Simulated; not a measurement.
## Band extrema and thermoelectric coefficients of GaP

Wanted: the gap, valleys, effective masses and constant-relaxation-time transport of GaP.

Main program and level: unnamed code; DFT LDA, scalar-relativistic, plane waves, norm-conserving pseudopotentials.

Most raw output is cut from this account.

## 1. Starting point

Symmetry: F-43m, No. 216, cubic system. Conventional cell: a = 5.451 Å, b = 5.451 Å, c = 5.451 Å, α = 90.00°, β = 90.00°, γ = 90.00°. Ga has 4 P at 2.36 Å nearest. Nearest to P lie 4 Ga at 2.36 Å. Farther neighbours are not listed.

## 2. A first look on a coarse mesh

A cheap first run: it tells metal from semiconductor and sets the mesh and the occupations of what follows.

input.yaml reads:

```yaml
crystal:
  lattice:
    - [0.0, 2.72525, 2.72525]
    - [2.72525, 0.0, 2.72525]
    - [2.72525, 2.72525, 0.0]
  atoms:
    - { symbol: Ga, position: [0.0, 0.0, 0.0] }
    - { symbol: P, position: [0.75, 0.75, 0.75] }
kpoints:
  mp_grid: { grid: [6, 6, 6] }
hamiltonian:
  xc: lda
  pseudopotentials: { kind: nc }
scf:
  occupations: { method: gaussian, width: 0.05 }
output:
  forces: true
  stress: true
  eigenvalues: true
```

On the command line:

```
dft run input.yaml --threads 4 --pin off --max-ram 9216MiB --backend cpu --events-out ev --progress --plain --runs-dir out
```

Wall time 0.81 s (4 threads of Arm Neoverse V2, shared host); peak memory 0.34 GiB; 2.8 s of CPU time.

This step gave:

```yaml
free_energy: -2268.0218 eV
pressure: -2.884 GPa
energy_per_atom: -1134.0109 eV
volume_per_atom: 20.24 Å³
vbm_k: 0, 0, 0
cbm_k: 0, 0, -0.5
gap_on_the_ground_state_mesh: 1.498 eV
direct_gap_on_the_ground_state_mesh: 1.601 eV
```

The cell starts stretched (-2.9 GPa), and the mesh shows a gap of 1.50 eV.

## 3. The cell as tabulated

The cell keeps its given size, so that the results do not carry the functional's error in volume. Symmetry or small forces leave the ions in place.

input.yaml, the sections that differ from step 2:

```yaml
kpoints:
  mp_grid: { grid: [8, 8, 8] }
scf:
  occupations: { method: gaussian, width: 0.02 }
output:
  forces: true
  stress: true
  eigenvalues: true
  populations: true
  write_density: true
  write_potential: true
  elf: true
  volumetric_format: npy
# crystal, hamiltonian: as in step 2
```

It took 2.1 s on 4 threads; peak memory 0.4 GiB.

This step gave:

| Property | Result |
| --- | --- |
| free energy | -2268.0372 eV |
| pressure | -2.901 GPa |
| energy per atom | -1134.0186 eV |
| CBM k | 0, 0.375, 0.375 |
| gap on the ground-state mesh | 1.500 eV |
| direct gap on the ground-state mesh | 1.603 eV |

Valence density in the ac plane of a cell with a along [110], b along [-110] and c along [001] of the cube at fractional y = 0.000, with atoms of Ga and P within 0.2 Å of it. It is the smooth field of the valence electrons, not physical close to the nuclei.

Ten steps, logarithmic in the rise over the least value, from '_' (0.02 × 1e0 e/Å³) to '@' (9.87 × 1e0 e/Å³), each cell a mean:
```
@@@@==::........--##@@@@@@==::........--##@@
%%++::..______..::==##%%++::..______..::==##
--::..__________..::----::..__________..::--
....______________........______________....
____________________________________________
____________________________________________
__________....__________________....________
______..::::::..____________..::::::..______
____..::------::..________..::------::..____
__..::--======--::..____..::--======--::..__
....::==--::--==--::......::==--::--==--::..
::::--====::--====--::::::--====::--====--::
++==--============--==++==--============--==
@@##==------------++@@@@##==------------++@@
%%@@++--::::::::--%%@@%%@@++--::::::::--%%@@
```
Columns run along a (7.7 Å), rows up along c (5.5 Å), edges of the conventional cell, whose origin can differ from the input's. Atoms in or near the plane, at fractional coordinates: Ga at (0.50, 0.00), Ga at (0.00, 0.00), P at (0.75, 0.25), P at (0.25, 0.25).

ELF in the ac plane of a cell with a along [110], b along [-110] and c along [001] of the cube at fractional y = 0.000, with atoms of Ga and P within 0.2 Å of it. It is the smooth field of the valence electrons, not physical close to the nuclei.

Ten even steps from '0' (0.01) to '9' (0.88), each cell a mean:
```
2423333323324233333233
3222100122232221001222
2221000022222210000222
2210000011222100000112
1000000000110000000001
0000000000000000000000
0001222100000012221000
0013566420000135664200
0136888742001368887420
0257756764102577567641
2478301686224783016862
2589502897325895028973
2379967984223799679842
3338989952333389899523
0425777633204257776332
```
Columns run along a (7.7 Å), rows up along c (5.5 Å), edges of the conventional cell, whose origin can differ from the input's. Atoms in or near the plane, at fractional coordinates: Ga at (0.50, 0.00), Ga at (0.00, 0.00), P at (0.75, 0.25), P at (0.25, 0.25).

Electrostatic potential energy in the ac plane of a cell with a along [110], b along [-110] and c along [001] of the cube at fractional y = 0.000, with atoms of Ga and P within 0.2 Å of it. With pseudopotentials it is smooth inside the atoms' cores, unlike the true potential.

Ten even steps from '0' (-69 eV) to '9' (12 eV), each cell a mean:
```
1479999985214799999852
5689999997656899999976
8899999999888999999998
9999999999999999999999
9999999999999999999999
9999999999999999999999
9999999999999999999999
9999999999999999999999
9999888999999998889999
9998534799999985347999
9997200489999972004899
9997200489999972004899
7888534788778885347887
3588888887435888888874
0379999985103799999851
```
Columns run along a (7.7 Å; values clipped at the 3rd and 97th percentile), rows up along c (5.5 Å), edges of the conventional cell, whose origin can differ from the input's. Atoms in or near the plane, at fractional coordinates: Ga at (0.50, 0.00), Ga at (0.00, 0.00), P at (0.75, 0.25), P at (0.25, 0.25).

## 4. Band mesh and path

Transport needs the bands over the whole zone. They are solved at fixed density on 16×16×16 points, with empty bands.

input.yaml, the sections that differ from step 3:

```yaml
kpoints:
  mp_grid: { grid: [8, 8, 8] }
  band_path:
    path:
      - [[0.0, 0.0, 0.0], [-0.5, -0.5, 0.0], [-0.375, -0.375, 0.25]]
      - [[-0.375, 0.0, 0.375], [0.0, 0.0, 0.0], [0.0, 0.0, 0.5], [-0.5, -0.25, 0.25], [-0.5, -0.5, 0.0]]
    npoints: 8
scf:
  occupations: { method: gaussian, width: 0.01 }
  n_extra_bands: 8
output:
  eigenvalues: true
  boltztrap: { nscf_kmesh: [16, 16, 16] }
checkpoint:
  read: start.run
  write: ck
  compress: false
  write_wavefunctions: false
  write_every: 100000
# crystal, hamiltonian: as in step 3
```

Run time: 8.6 s. Hardware: 4 threads; peak memory 0.45 GiB; 34 s of CPU time.

The electronic bands at the labelled points (eV, zero at the Fermi level of the run; v1 is the highest filled band, c1 the lowest empty one):

| point | v3 | v2 | v1 | c1 | c2 | c3 | c4 |
| --- | --- | --- | --- | --- | --- | --- | --- |
| Γ | -0.75 | -0.75 | -0.75 | 0.85 | 3.05 | 3.05 | 3.05 |
| halfway | -4.49 | -2.45 | -2.45 | 1.30 | 2.83 | 5.90 | 5.90 |
| X | -7.60 | -3.46 | -3.46 | 0.76 | 0.94 | 9.68 | 9.68 |
| halfway | -7.55 | -4.03 | -3.34 | 0.95 | 1.88 | 8.61 | 8.80 |
| U | -7.39 | -4.74 | -3.02 | 1.30 | 3.94 | 7.36 | 7.39 |
| jump to K | -7.39 | -4.74 | -3.02 | 1.30 | 3.94 | 7.36 | 7.39 |
| halfway | -5.05 | -3.24 | -1.42 | 2.41 | 4.11 | 4.17 | 4.98 |
| Γ | -0.75 | -0.75 | -0.75 | 0.85 | 3.05 | 3.05 | 3.05 |
| halfway | -4.69 | -1.42 | -1.42 | 1.24 | 3.91 | 3.91 | 5.43 |
| L | -7.46 | -1.88 | -1.88 | 0.75 | 3.89 | 3.89 | 7.31 |
| halfway | -7.25 | -3.99 | -2.71 | 2.58 | 3.43 | 5.61 | 7.03 |
| W | -7.39 | -4.37 | -4.22 | 3.85 | 4.01 | 5.22 | 5.26 |
| halfway | -7.50 | -3.95 | -3.88 | 1.89 | 2.07 | 7.61 | 7.71 |
| X | -7.60 | -3.46 | -3.46 | 0.76 | 0.94 | 9.68 | 9.68 |

On this path the gap is indirect, 1.45 eV, with the valence top at Γ and the conduction bottom between Γ and X. The least direct gap is 1.60 eV.

## 5. Locating the extrema

An extremum need not lie on a mesh point. Small steps around each candidate give slope and curvature, and a Newton step moves towards the true extremum.

input.yaml, the sections that differ from step 4:

```yaml
kpoints:
  mp_grid: { grid: [8, 8, 8] }
output:
  eigenvalues: true
  eigenstates:
    kpoints:
      - [0.0, 0.4375, 0.4375]
      - [0.0, 0.464563294, 0.464563294]
      - [0.027063294, 0.4375, 0.464563294]
      - [0.027063294, 0.464563294, 0.4375]
      - [0.019136639, 0.456636639, 0.475773277]
      - [-0.019136639, 0.456636639, 0.4375]
      - [0.019136639, 0.475773277, 0.456636639]
      - [-0.019136639, 0.4375, 0.456636639]
      - [0.038273277, 0.456636639, 0.456636639]
      - [0.0, 0.418363361, 0.456636639]
      - [0.0, 0.410436706, 0.410436706]
      - [-0.027063294, 0.4375, 0.410436706]
      - [-0.027063294, 0.410436706, 0.4375]
      - [-0.019136639, 0.418363361, 0.399226723]
      - [0.019136639, 0.418363361, 0.4375]
      - [-0.019136639, 0.399226723, 0.418363361]
      - [0.019136639, 0.4375, 0.418363361]
      - [-0.038273277, 0.418363361, 0.418363361]
      - [0.0, 0.456636639, 0.418363361]
# crystal, hamiltonian, scf, checkpoint: as in step 4
```

It took 2.3 s on 4 threads; peak memory 0.4 GiB.

## 6. Search between mesh points

input.yaml, the sections that differ from step 5:

```yaml
output:
  eigenvalues: true
  eigenstates:
    kpoints:
      - [0.0, 0.427928957, 0.427928957]
      - [0.0, 0.436950055, 0.436950055]
      - [0.009021098, 0.427928957, 0.436950055]
      - [0.009021098, 0.436950055, 0.427928957]
      - [0.00637888, 0.434307836, 0.440686716]
      - [-0.00637888, 0.434307836, 0.427928957]
      - [0.00637888, 0.440686716, 0.434307836]
      - [-0.00637888, 0.427928957, 0.434307836]
      - [0.012757759, 0.434307836, 0.434307836]
      - [0.0, 0.421550077, 0.434307836]
      - [0.0, 0.418907859, 0.418907859]
      - [-0.009021098, 0.427928957, 0.418907859]
      - [-0.009021098, 0.418907859, 0.427928957]
      - [-0.00637888, 0.421550077, 0.415171198]
      - [0.00637888, 0.421550077, 0.427928957]
      - [-0.00637888, 0.415171198, 0.421550077]
      - [0.00637888, 0.427928957, 0.421550077]
      - [-0.012757759, 0.421550077, 0.421550077]
      - [0.0, 0.434307836, 0.421550077]
# crystal, kpoints, hamiltonian, scf, checkpoint: as in step 5
```

Wall time 2.3 s (4 threads); peak memory 0.4 GiB; 8.6 s of CPU time.

## 7. Effective masses

The curvature is taken from levels at small steps around each extremum, in 13 directions and at two step lengths.

input.yaml, the sections that differ from step 6:

```yaml
output:
  eigenvalues: true
  eigenstates:
    kpoints:
      - [0.0, 0.426396251, 0.426396251]
      - [0.0, 0.429866147, 0.429866147]
      - [0.003469896, 0.426396251, 0.429866147]
      - [0.003469896, 0.429866147, 0.426396251]
      - [0.002453587, 0.428849838, 0.431303425]
      - [-0.002453587, 0.428849838, 0.426396251]
      - [0.002453587, 0.431303425, 0.428849838]
      - [-0.002453587, 0.426396251, 0.428849838]
      [... 204 more points cut here ...]
# crystal, kpoints, hamiltonian, scf, checkpoint: as in step 6
```

Wall time 11 s (4 threads); peak memory 0.53 GiB.

Numbers from this step:

```yaml
gap: 1.448 eV
least_direct_gap_at_the_extrema: 1.603 eV
```

Principal masses from central differences at 0.008 and 0.03 1/Å; none where several bands meet, where no mass tensor could be fitted or where the gap at the point is too small for a parabola. Band extrema:

| band | point | k1 | k2 | k3 | valleys in the zone | degeneracy | E - E_VBM (eV) | direct gap there (eV) | m1 (m_e) | m2 (m_e) | m3 (m_e) | DOS mass of one valley (m_e) | conductivity mass (m_e) | non-parabolicity (1/eV) |
| --- | --- | --- | --- | --- | --- | --- | --- | --- | --- | --- | --- | --- | --- | --- |
| conduction | Γ-X 0.85 | 0 | 0.4264 | 0.4264 | 6 | 1 | 1.448 | 4.061 | 0.224 | 0.224 | 1.05 | 0.375 | 0.304 | - |
| conduction | L | 0 | 0 | -0.5 | 4 | 1 | 1.502 | 2.63 | 0.129 | 0.129 | 1.8 | 0.31 | 0.187 | - |
| conduction | Γ | 0 | 0 | 0 | 1 | 1 | 1.603 | 1.603 | 0.1 | 0.1 | 0.1 | 0.1 | 0.1 | 0.85 |
| valence | Γ | 0 | 0 | 0 | 1 | 3 | 0 | 1.603 | - | - | - | - | - | - |

Cartesian directions of the cell. Directional masses, by row:

| band | point | branch from the edge | offset from the edge (eV) | m along 100 (m_e) | m along 010 (m_e) | m along 001 (m_e) | m along 110 (m_e) | m along 101 (m_e) | m along 011 (m_e) | m along 111 (m_e) |
| --- | --- | --- | --- | --- | --- | --- | --- | --- | --- | --- |
| conduction | Γ-X 0.85 | 1 | 0 | 1.06 | 0.224 | 0.224 | 0.369 | 0.369 | 0.224 | 0.304 |
| conduction | L | 1 | 0 | 0.187 | 0.187 | 0.187 | 0.338 | 0.129 | 0.129 | 0.144 |
| conduction | Γ | 1 | 0 | 0.1 | 0.1 | 0.1 | 0.1 | 0.1 | 0.1 | 0.1 |
| valence | Γ | 1 | 0 | 0.373 | 0.373 | 0.373 | 2.71 | 2.71 | 2.71 | 0.879 |
| valence | Γ | 2 | 0 | 0.373 | 0.373 | 0.373 | 0.373 | 0.373 | 0.373 | 0.879 |
| valence | Γ | 3 | 0 | 0.0974 | 0.0974 | 0.0974 | 0.0795 | 0.0795 | 0.0795 | 0.0749 |

Band alignment, in eV, zero at the valence-band maximum:

|  | energy (eV) |
| --- | --- |
| conduction Γ-X 0.85 | 1.45 |
| conduction L | 1.50 |
| conduction Γ | 1.60 |
| valence Γ | 0.00 |
| valence Γ | 0.00 |
| valence Γ | 0.00 |

The refined gap is 1.448 eV, 52 meV under the value on the ground-state mesh, which misses an extremum. The valence top is threefold here, which spin–orbit coupling would split.

[end of part 1 of 2]

[Launcher and loader lines and one remark on files are left out of these logs.]

[Logs are printed without paths, hosts, clocks, repeated set-up lines and the standing remarks that a program may print on its own settings, such as how far it seeks lower states.]

[Hosts, paths, dates, database ids (printed as entryN), source tags and the programs' standing remarks are cut or masked in the printed files.]
